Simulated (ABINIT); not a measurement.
# A GW chain in ABINIT: BAs (F-43m), part 2 of 3

Wanted: ground state, empty states, screening and self-energy for BAs (F-43m).

ABINIT 10.8.3; LDA and many-body steps on it, plane waves. Known limits of the many-body steps: not at the basis limit; no spin-orbit coupling; coarse k mesh.

So far. Step 2 (Ground state): The gap is indirect, with the least direct gap 2.11 eV higher.

### Step 3. Bands along the symmetry lines

Level of this step: DFT, LDA, plane waves, norm-conserving pseudopotentials (ABINIT).

Levels along a band path, at the cheap level, show where the edges lie and whether the meshes to come will hold them.

run.abi reads:

```
acell 3*1.0 Angstrom
rprim 
  -0.000000000000 2.388500000000 2.388500000000
  2.388500000000 -0.000000000000 2.388500000000
  2.388500000000 2.388500000000 -0.000000000000
ntypat 2
znucl 5 33
natom 2
typat 1 2
xred 
  0.000000000000 0.000000000000 0.000000000000
  0.250000000000 0.250000000000 0.250000000000
pp_dirpath "pseudos"
pseudos "B.upf, As.upf"
ecut 44
iscf -2
irdden 1
kptopt 0
nkpt 50
kpt 
  0.00000000 0.00000000 0.00000000
  -0.06250000 -0.06250000 0.00000000
  -0.12500000 -0.12500000 0.00000000
  -0.18750000 -0.18750000 0.00000000
  -0.25000000 -0.25000000 0.00000000
  -0.31250000 -0.31250000 0.00000000
  -0.37500000 -0.37500000 0.00000000
  -0.43750000 -0.43750000 0.00000000
  -0.50000000 -0.50000000 0.00000000
  -0.48437500 -0.48437500 0.03125000
  -0.46875000 -0.46875000 0.06250000
  -0.45312500 -0.45312500 0.09375000
  -0.43750000 -0.43750000 0.12500000
  -0.42187500 -0.42187500 0.15625000
  -0.40625000 -0.40625000 0.18750000
  -0.39062500 -0.39062500 0.21875000
  -0.37500000 -0.37500000 0.25000000
  -0.37500000 0.00000000 0.37500000
  -0.32812500 0.00000000 0.32812500
  -0.28125000 0.00000000 0.28125000
  -0.23437500 0.00000000 0.23437500
  -0.18750000 0.00000000 0.18750000
  -0.14062500 0.00000000 0.14062500
  -0.09375000 0.00000000 0.09375000
  -0.04687500 0.00000000 0.04687500
  0.00000000 0.00000000 0.00000000
  0.00000000 0.00000000 0.06250000
  0.00000000 0.00000000 0.12500000
  0.00000000 0.00000000 0.18750000
  0.00000000 0.00000000 0.25000000
  0.00000000 0.00000000 0.31250000
  0.00000000 0.00000000 0.37500000
  0.00000000 0.00000000 0.43750000
  -0.00000000 -0.00000000 0.50000000
  -0.06250000 -0.03125000 0.46875000
  -0.12500000 -0.06250000 0.43750000
  -0.18750000 -0.09375000 0.40625000
  -0.25000000 -0.12500000 0.37500000
  -0.31250000 -0.15625000 0.34375000
  -0.37500000 -0.18750000 0.31250000
  -0.43750000 -0.21875000 0.28125000
  -0.50000000 -0.25000000 0.25000000
  -0.50000000 -0.28125000 0.21875000
  -0.50000000 -0.31250000 0.18750000
  -0.50000000 -0.34375000 0.15625000
  -0.50000000 -0.37500000 0.12500000
  -0.50000000 -0.40625000 0.09375000
  -0.50000000 -0.43750000 0.06250000
  -0.50000000 -0.46875000 0.03125000
  -0.50000000 -0.50000000 0.00000000
istwfk *1
nband 23
nbdbuf 5
tolwfr 1e-07
nstep 50
prtwf 0
prtvol 0
indata_prefix "in"
outdata_prefix "out"
tmpdata_prefix "tmp"
```

Command:

```console
OMP_NUM_THREADS=1 mpirun -n 4 abinit run.abi > log
```

Numbers of over 12 decimals in the logs are rounded to 6 here.

The program printed:

```text
.Version 10.8.3 of ABINIT. v10.8.2 released Aug 2026.

 Symmetries : space group F-4 3 m (#216); Bravais cF (face-center cubic)
[... echo of the input left out ...]
== DATASET  1 ==================================================================
-   mpi_nproc: 4, omp_nthreads: 1 (-1 if OMP is not activated)

--- !DatasetInfo
iteration_state: {dtset: 1, }
dimensions: {natom: 2, nkpt: 50, mband: 23, nsppol: 1, nspinor: 1, nspden: 1, mpw: 2637, }
cutoff_energies: {ecut:  44.0, pawecutdg:  -1.0, }
electrons: {nelect:   2.60000000E+01, charge:   0.00000000E+00, occopt:   1.00000000E+00, tsmear:   1.00000000E-02, }

 Real(R)+Recip(G) space primitive vectors, cartesian coordinates (Bohr,Bohr^-1):
 R(1)=  0.0000000  4.5136109  4.5136109  G(1)= -0.1107761  0.1107761  0.1107761
 R(2)=  4.5136109  0.0000000  4.5136109  G(2)=  0.1107761 -0.1107761  0.1107761
 R(3)=  4.5136109  4.5136109  0.0000000  G(3)=  0.1107761  0.1107761 -0.1107761
 Unit cell volume ucvol=  1.8390873E+02 bohr^3
 Angles (23,13,12)=  6.00000000E+01  6.00000000E+01  6.00000000E+01 degrees

 getcut: wavevector=  0.0000  0.0000  0.0000  ngfft=  40  40  40
         ecut(hartree)=     44.000   => boxcut(ratio)=   2.09860

--- Pseudopotential description ------------------------------------------------
- B Generated using ONCVPSP code by D. R. Hamann
-  5.00000   3.00000  180309                  znucl, zion, pspdat
12 -1012 1 -1 1498                            pspcod,pspxc,lmax,lloc,mmax
     nproj     2     2     0
  pspatm : epsatm=    3.19369156
         --- l  ekb(1:nproj) -->
             0    8.437831    1.245441
             1   -3.670611   -0.766497
 pspatm: atomic psp has been read  and splines computed

- As Generated using ONCVPSP code by D. R. Hamann
- 33.00000  23.00000  180309                  znucl, zion, pspdat
12 -1012 2 -1 1326                            pspcod,pspxc,lmax,lloc,mmax
     nproj     2     2     2
  pspatm : epsatm=   24.70505022
         --- l  ekb(1:nproj) -->
             0    4.065557   -2.237212
[...]
pspatm: atomic psp has been read  and splines computed

--------------------------------------------------------------------------------

================================================================================
 prteigrs : about to open file out_EIG
 Non-SCF case, kpt    1 (  0.00000  0.00000  0.00000), residuals and eigenvalues=
  4.87E-08  2.02E-08  4.62E-08  8.63E-08  4.14E-08  2.09E-08  9.24E-08  4.30E-08
  7.78E-08  5.52E-08  8.94E-09  6.14E-08  3.61E-08  2.61E-08  7.01E-08  3.74E-08
  8.85E-08  7.73E-08  4.51E-08  3.45E-07  7.23E-08  4.35E-08  8.10E-08
 -6.4964E+00 -4.4342E+00 -4.4342E+00 -4.4342E+00 -1.0353E+00 -1.0353E+00
 -1.0353E+00 -1.0345E+00 -1.0345E+00 -2.8054E-01  2.8531E-01  2.8531E-01
  2.8531E-01  4.0509E-01  4.0509E-01  4.0509E-01  4.5588E-01  6.2946E-01
  7.7267E-01  7.7267E-01  8.1267E-01  8.1267E-01  8.1267E-01
[...]
6.7754E-01  7.8674E-01  8.4044E-01  8.4044E-01  8.9822E-01
[...]
Non-SCF case, kpt   49 ( -0.50000 -0.46875  0.03125), residuals and eigenvalues=
[...]
9.0464E-01  9.3173E-01  9.5369E-01  1.0044E+00  1.0207E+00
 Non-SCF case, kpt   50 ( -0.50000 -0.50000  0.00000), residuals and eigenvalues=
[...]
-1.0345E+00 -1.0345E+00 -1.0340E+00 -1.2941E-01 -2.3936E-02  1.3574E-01
  1.3574E-01  3.3479E-01  3.3826E-01  6.9903E-01  6.9903E-01  7.5037E-01
  9.1417E-01  9.4727E-01  9.4727E-01  9.8530E-01  1.0132E+00

--- !ResultsGS
iteration_state: {dtset: 1, }
comment   : Summary of ground state results
lattice_vectors:
- [ -0.0000000,   4.5136109,   4.5136109, ]
- [  4.5136109,  -0.0000000,   4.5136109, ]
- [  4.5136109,   4.5136109,  -0.0000000, ]
lattice_lengths: [   6.38321,    6.38321,    6.38321, ]
lattice_angles: [ 60.000,  60.000,  60.000, ] # degrees, (23, 13, 12)
lattice_volume:   1.8390873E+02
convergence: {deltae:  0.000E+00, res2:  0.000E+00, residm:  9.995E-08, diffor:  0.000E+00, }
etotal    :  -3.11277457E+02
entropy   :   0.00000000E+00
fermie    :   2.85306864E-01
cartesian_stress_tensor: null
pressure_GPa: null
xred      :
- [  0.0000E+00,   0.0000E+00,   0.0000E+00,  B]
- [  2.5000E-01,   2.5000E-01,   2.5000E-01, As]
cartesian_forces: null
force_length_stats: {min: null, max: null, mean: null, }

 Integrated electronic density in atomic spheres:
 ------------------------------------------------
 Atom  Sphere_radius  Integrated_density
[...]
================================================================================

 ----iterations are completed or convergence reached----

 Mean square residual over all n,k,spin=   42.942E-09; max=  99.948E-09
 reduced coordinates (array xred) for    2 atoms
       0.000000000000      0.000000000000      0.000000000000
       0.250000000000      0.250000000000      0.250000000000

 cartesian coordinates (angstrom) at end:
    1      0.000000     0.000000     0.000000
    2      1.194250     1.194250     1.194250
 length scales=  1.889726125908  1.889726125908  1.889726125908 bohr
              =  1.000000000000  1.000000000000  1.000000000000 angstroms
 prteigrs : about to open file out_EIG
 Eigenvalues (hartree) for nkpt=  50  k points:
 kpt#   1, nband= 23, wtk=  1.00000, kpt=  0.0000  0.0000  0.0000 (reduced coord)
[...]
kpt#   2, nband= 23, wtk=  1.00000, kpt= -0.0625 -0.0625  0.0000 (reduced coord)
[...]
kpt#   3, nband= 23, wtk=  1.00000, kpt= -0.1250 -0.1250  0.0000 (reduced coord)
[...]
kpt#  49, nband= 23, wtk=  1.00000, kpt= -0.5000 -0.4687  0.0313 (reduced coord)
[...]
0.69659    0.74841    0.90464    0.93173    0.95369    1.00439    1.02070
 kpt#  50, nband= 23, wtk=  1.00000, kpt= -0.5000 -0.5000  0.0000 (reduced coord)
  -6.49641   -4.43409   -4.43408   -4.43408   -1.03537   -1.03460   -1.03449   -1.03449
  -1.03403   -0.12941   -0.02394    0.13574    0.13574    0.33479    0.33826    0.69903
   0.69903    0.75037    0.91417    0.94727    0.94727    0.98530    1.01316

== END DATASET(S) ==============================================================
================================================================================

 -outvars: echo values of variables after computation  --------
            nband          23
             nkpt          50
          spgroup         216
 [... the other variables as echoed above ...]

 Calculation completed.
```

It took 13 s on 4 MPI ranks of Arm Neoverse V1, shared host; peak memory 0.29 GiB.

Numbers from this step:

```
gap                        : 1.151 eV
k of the valence top       : 0, 0, 0
k of the conduction bottom : -0.375, -0.375, 0
least direct gap           : 3.259 eV
```

The gap is 1.151 eV, as in the run before at this level.

The electronic bands at the labelled points (eV, zero at the top of the highest filled band):

```tsv
point	band 10	band 11	band 12	band 13	band 14	band 15	band 16	band 17
Γ	-15.40	0.00	0.00	0.00	3.26	3.26	3.26	4.64
halfway	-14.06	-4.07	-2.70	-2.70	1.62	4.49	7.35	7.35
X	-11.29	-8.42	-4.07	-4.07	1.35	1.44	11.26	11.26
halfway	-11.25	-8.30	-4.91	-3.92	1.55	2.75	10.61	10.69
U	-11.32	-8.03	-5.96	-3.48	2.00	5.49	9.16	9.66
jump to K	-11.32	-8.03	-5.96	-3.48	2.00	5.49	9.16	9.66
halfway	-13.92	-5.11	-3.78	-1.13	3.94	4.88	5.74	6.92
Γ	-15.40	0.00	0.00	0.00	3.26	3.26	3.26	4.64
halfway	-14.40	-4.92	-1.15	-1.15	3.04	4.64	4.64	7.81
L	-12.55	-8.74	-1.81	-1.81	2.68	4.78	4.78	8.73
halfway	-11.99	-8.23	-4.54	-3.07	3.92	4.74	7.41	8.97
W	-11.13	-7.93	-5.50	-5.20	5.21	5.86	6.72	7.06
halfway	-11.21	-8.21	-4.81	-4.70	2.88	2.92	9.64	9.88
X	-11.29	-8.42	-4.07	-4.07	1.35	1.44	11.26	11.26
```

The electronic bands as a text plot (rows in eV, shown from -8.0 to 7.2 only):

```
    6.8 |                   +++++++        +            +++
    6.2 |    +                     ++    ++          +
    5.6 |  +++            +   +++                   +   ++++
    4.9 |++++            +      +++  ++++   ++++++++  ++ +++
    4.3 |     ++                 ++++      +        ++ ++   +
    3.7 | +     ++      +     ++++++++  +++          ++
    3.0 |++            +    ++       +++ +++++++  +++        +
    2.4 |  ++     +        +                    ++            +
    1.8 |    +++   ++ +++++                                    ++
    1.2 |       +++++++                                         +
    0.5 |
   -0.1 |**                        ******
   -0.7 | *                      **  *  ****
   -1.4 |  **                   *  **       ****
   -2.0 |    *                **   **    **     *****
   -2.6 |    ***            **   **                 **
   -3.3 |       **        **               *          *
   -3.9 |     **  ********      ***                  * *        *
   -4.5 |             *       **                      * **   ***
   -5.2 |       **     **       *           *          *  ***
   -5.8 |                *****                          ***
   -6.4 |                     **             **
   -7.1 |         *         **
   -7.7 |          **      *                   *        ****
         Γ           X  U|K            Γ         L        W     X
```

### Step 4. Empty states on the mesh, 4×4×4 mesh, 70 bands

The sums over transitions need many empty states on a uniform mesh; this step solves for them.

run.abi reads:

```
acell 3*1.0 Angstrom
rprim 
  -0.000000000000 2.388500000000 2.388500000000
  2.388500000000 -0.000000000000 2.388500000000
  2.388500000000 2.388500000000 -0.000000000000
ntypat 2
znucl 5 33
natom 2
typat 1 2
xred 
  0.000000000000 0.000000000000 0.000000000000
  0.250000000000 0.250000000000 0.250000000000
pp_dirpath "pseudos"
pseudos "B.upf, As.upf"
ecut 44
ngkpt 4 4 4
nshiftk 1
shiftk 0 0 0
kptopt 1
chksymbreak 0
iscf -2
irdden 1
istwfk *1
nband 70
nbdbuf 6
tolwfr 1e-09
nstep 60
prtvol 0
indata_prefix "in"
outdata_prefix "out"
tmpdata_prefix "tmp"
```

The program printed:

```text
.Version 10.8.3 of ABINIT. v10.8.2 released Aug 2026.

 Symmetries : space group F-4 3 m (#216); Bravais cF (face-center cubic)
[... echo of the input left out ...]
== DATASET  1 ==================================================================
-   mpi_nproc: 4, omp_nthreads: 1 (-1 if OMP is not activated)

--- !DatasetInfo
iteration_state: {dtset: 1, }
dimensions: {natom: 2, nkpt: 8, mband: 70, nsppol: 1, nspinor: 1, nspden: 1, mpw: 2637, }
cutoff_energies: {ecut:  44.0, pawecutdg:  -1.0, }
electrons: {nelect:   2.60000000E+01, charge:   0.00000000E+00, occopt:   1.00000000E+00, tsmear:   1.00000000E-02, }

 Real(R)+Recip(G) space primitive vectors, cartesian coordinates (Bohr,Bohr^-1):
 R(1)=  0.0000000  4.5136109  4.5136109  G(1)= -0.1107761  0.1107761  0.1107761
 R(2)=  4.5136109  0.0000000  4.5136109  G(2)=  0.1107761 -0.1107761  0.1107761
 R(3)=  4.5136109  4.5136109  0.0000000  G(3)=  0.1107761  0.1107761 -0.1107761
 Unit cell volume ucvol=  1.8390873E+02 bohr^3
 Angles (23,13,12)=  6.00000000E+01  6.00000000E+01  6.00000000E+01 degrees

 getcut: wavevector=  0.0000  0.0000  0.0000  ngfft=  40  40  40
         ecut(hartree)=     44.000   => boxcut(ratio)=   2.09860

--- Pseudopotential description ------------------------------------------------
- B Generated using ONCVPSP code by D. R. Hamann
-  5.00000   3.00000  180309                  znucl, zion, pspdat
12 -1012 1 -1 1498                            pspcod,pspxc,lmax,lloc,mmax
     nproj     2     2     0
  pspatm : epsatm=    3.19369156
         --- l  ekb(1:nproj) -->
             0    8.437831    1.245441
             1   -3.670611   -0.766497
 pspatm: atomic psp has been read  and splines computed

- As Generated using ONCVPSP code by D. R. Hamann
- 33.00000  23.00000  180309                  znucl, zion, pspdat
12 -1012 2 -1 1326                            pspcod,pspxc,lmax,lloc,mmax
     nproj     2     2     2
  pspatm : epsatm=   24.70505022
         --- l  ekb(1:nproj) -->
             0    4.065557   -2.237212
[...]
pspatm: atomic psp has been read  and splines computed

--------------------------------------------------------------------------------

================================================================================
 prteigrs : about to open file out_EIG
 Non-SCF case, kpt    1 (  0.00000  0.00000  0.00000), residuals and eigenvalues=
  5.98E-10  5.66E-10  8.91E-10  1.78E-10  4.21E-10  5.23E-10  2.64E-10  1.55E-10
  6.02E-10  5.17E-11  6.62E-11  3.95E-11  9.50E-10  3.04E-10  3.25E-10  4.92E-10
  8.72E-11  8.86E-10  1.00E-10  3.25E-10  7.61E-11  1.03E-10  5.38E-10  5.20E-11
[...]
6.08E-10  6.41E-10  7.28E-10  1.25E-07  3.85E-05  5.69E-04
 -6.4964E+00 -4.4342E+00 -4.4342E+00 -4.4342E+00 -1.0353E+00 -1.0353E+00
 -1.0353E+00 -1.0345E+00 -1.0345E+00 -2.8054E-01  2.8531E-01  2.8531E-01
[...]
2.7084E+00  2.7084E+00  2.7130E+00  2.7710E+00  2.7710E+00  2.7710E+00
  2.8849E+00  3.0888E+00  3.5253E+00  3.5259E+00
 prteigrs : prtvol=0 or 1, do not print more k-points.

--- !ResultsGS
iteration_state: {dtset: 1, }
comment   : Summary of ground state results
lattice_vectors:
- [ -0.0000000,   4.5136109,   4.5136109, ]
- [  4.5136109,  -0.0000000,   4.5136109, ]
- [  4.5136109,   4.5136109,  -0.0000000, ]
lattice_lengths: [   6.38321,    6.38321,    6.38321, ]
lattice_angles: [ 60.000,  60.000,  60.000, ] # degrees, (23, 13, 12)
lattice_volume:   1.8390873E+02
convergence: {deltae:  0.000E+00, res2:  0.000E+00, residm:  9.909E-10, diffor:  0.000E+00, }
etotal    :  -3.11277457E+02
entropy   :   0.00000000E+00
fermie    :   2.85306864E-01
cartesian_stress_tensor: null
pressure_GPa: null
xred      :
- [  0.0000E+00,   0.0000E+00,   0.0000E+00,  B]
- [  2.5000E-01,   2.5000E-01,   2.5000E-01, As]
cartesian_forces: null
force_length_stats: {min: null, max: null, mean: null, }

 Integrated electronic density in atomic spheres:
 ------------------------------------------------
 Atom  Sphere_radius  Integrated_density
[...]
================================================================================

 ----iterations are completed or convergence reached----

 Mean square residual over all n,k,spin=   40.467E-11; max=  99.095E-11
 reduced coordinates (array xred) for    2 atoms
       0.000000000000      0.000000000000      0.000000000000
       0.250000000000      0.250000000000      0.250000000000

 cartesian coordinates (angstrom) at end:
    1      0.000000     0.000000     0.000000
    2      1.194250     1.194250     1.194250
 length scales=  1.889726125908  1.889726125908  1.889726125908 bohr
              =  1.000000000000  1.000000000000  1.000000000000 angstroms
 prteigrs : about to open file out_EIG
 Eigenvalues (hartree) for nkpt=   8  k points:
 kpt#   1, nband= 70, wtk=  0.01563, kpt=  0.0000  0.0000  0.0000 (reduced coord)
[...]
2.41235    2.41235    2.43080    2.43080    2.43080    2.47443    2.47443    2.47443
   2.48513    2.48513    2.48513    2.70843    2.70843    2.70843    2.71298    2.77098
   2.77098    2.77098    2.88493    3.08883    3.52532    3.52592
 prteigrs : prtvol=0 or 1, do not print more k-points.

== END DATASET(S) ==============================================================
================================================================================

 -outvars: echo values of variables after computation  --------
            nband          70
             nkpt           8
          spgroup         216
 [... the other variables as echoed above ...]

 Calculation completed.
```

The job ended after 11 s (4 MPI ranks; peak memory 0.27 GiB; 44 s of CPU time).

This step gave:

```
gap                                                           : 1.346 eV
k of the valence top                                          : 0, 0, 0
k of the conduction bottom                                    : 0.5, 0.5, 0
least direct gap                                              : 3.259 eV
k points computed                                             : 8
lowest point of the top converged band, above the valence top : 67.6385 eV
```

On this mesh the gap is 1.346 eV. The earlier step found 1.151 eV, so this mesh misses an edge.

(Continued in part 3 of 3.)

[Paths, hosts, dates, memory and timing lines, banners, echoed tables and standing remarks are left out of the program output.]

[Logs are printed without paths, hosts, clocks, repeated set-up lines and the standing remarks that a program may print on its own settings, such as how far it seeks lower states.]

[Runs of the session that timed out or met a known fault of the program may be left out.]

[Hosts, paths, dates, database ids (printed as entryN), source tags and the programs' standing remarks are cut or masked in the printed files.]

[G0W0 gaps are taken among the corrected bands and points alone; a level outside them can change the order at an edge.]

[Where the unnamed code stands beside ABINIT at settings called matched, ABINIT's density can come from a denser mesh and the files from another edition; pairs whose starting gaps differed by over 0.03 eV were left out, so agreement reads better than it is.]
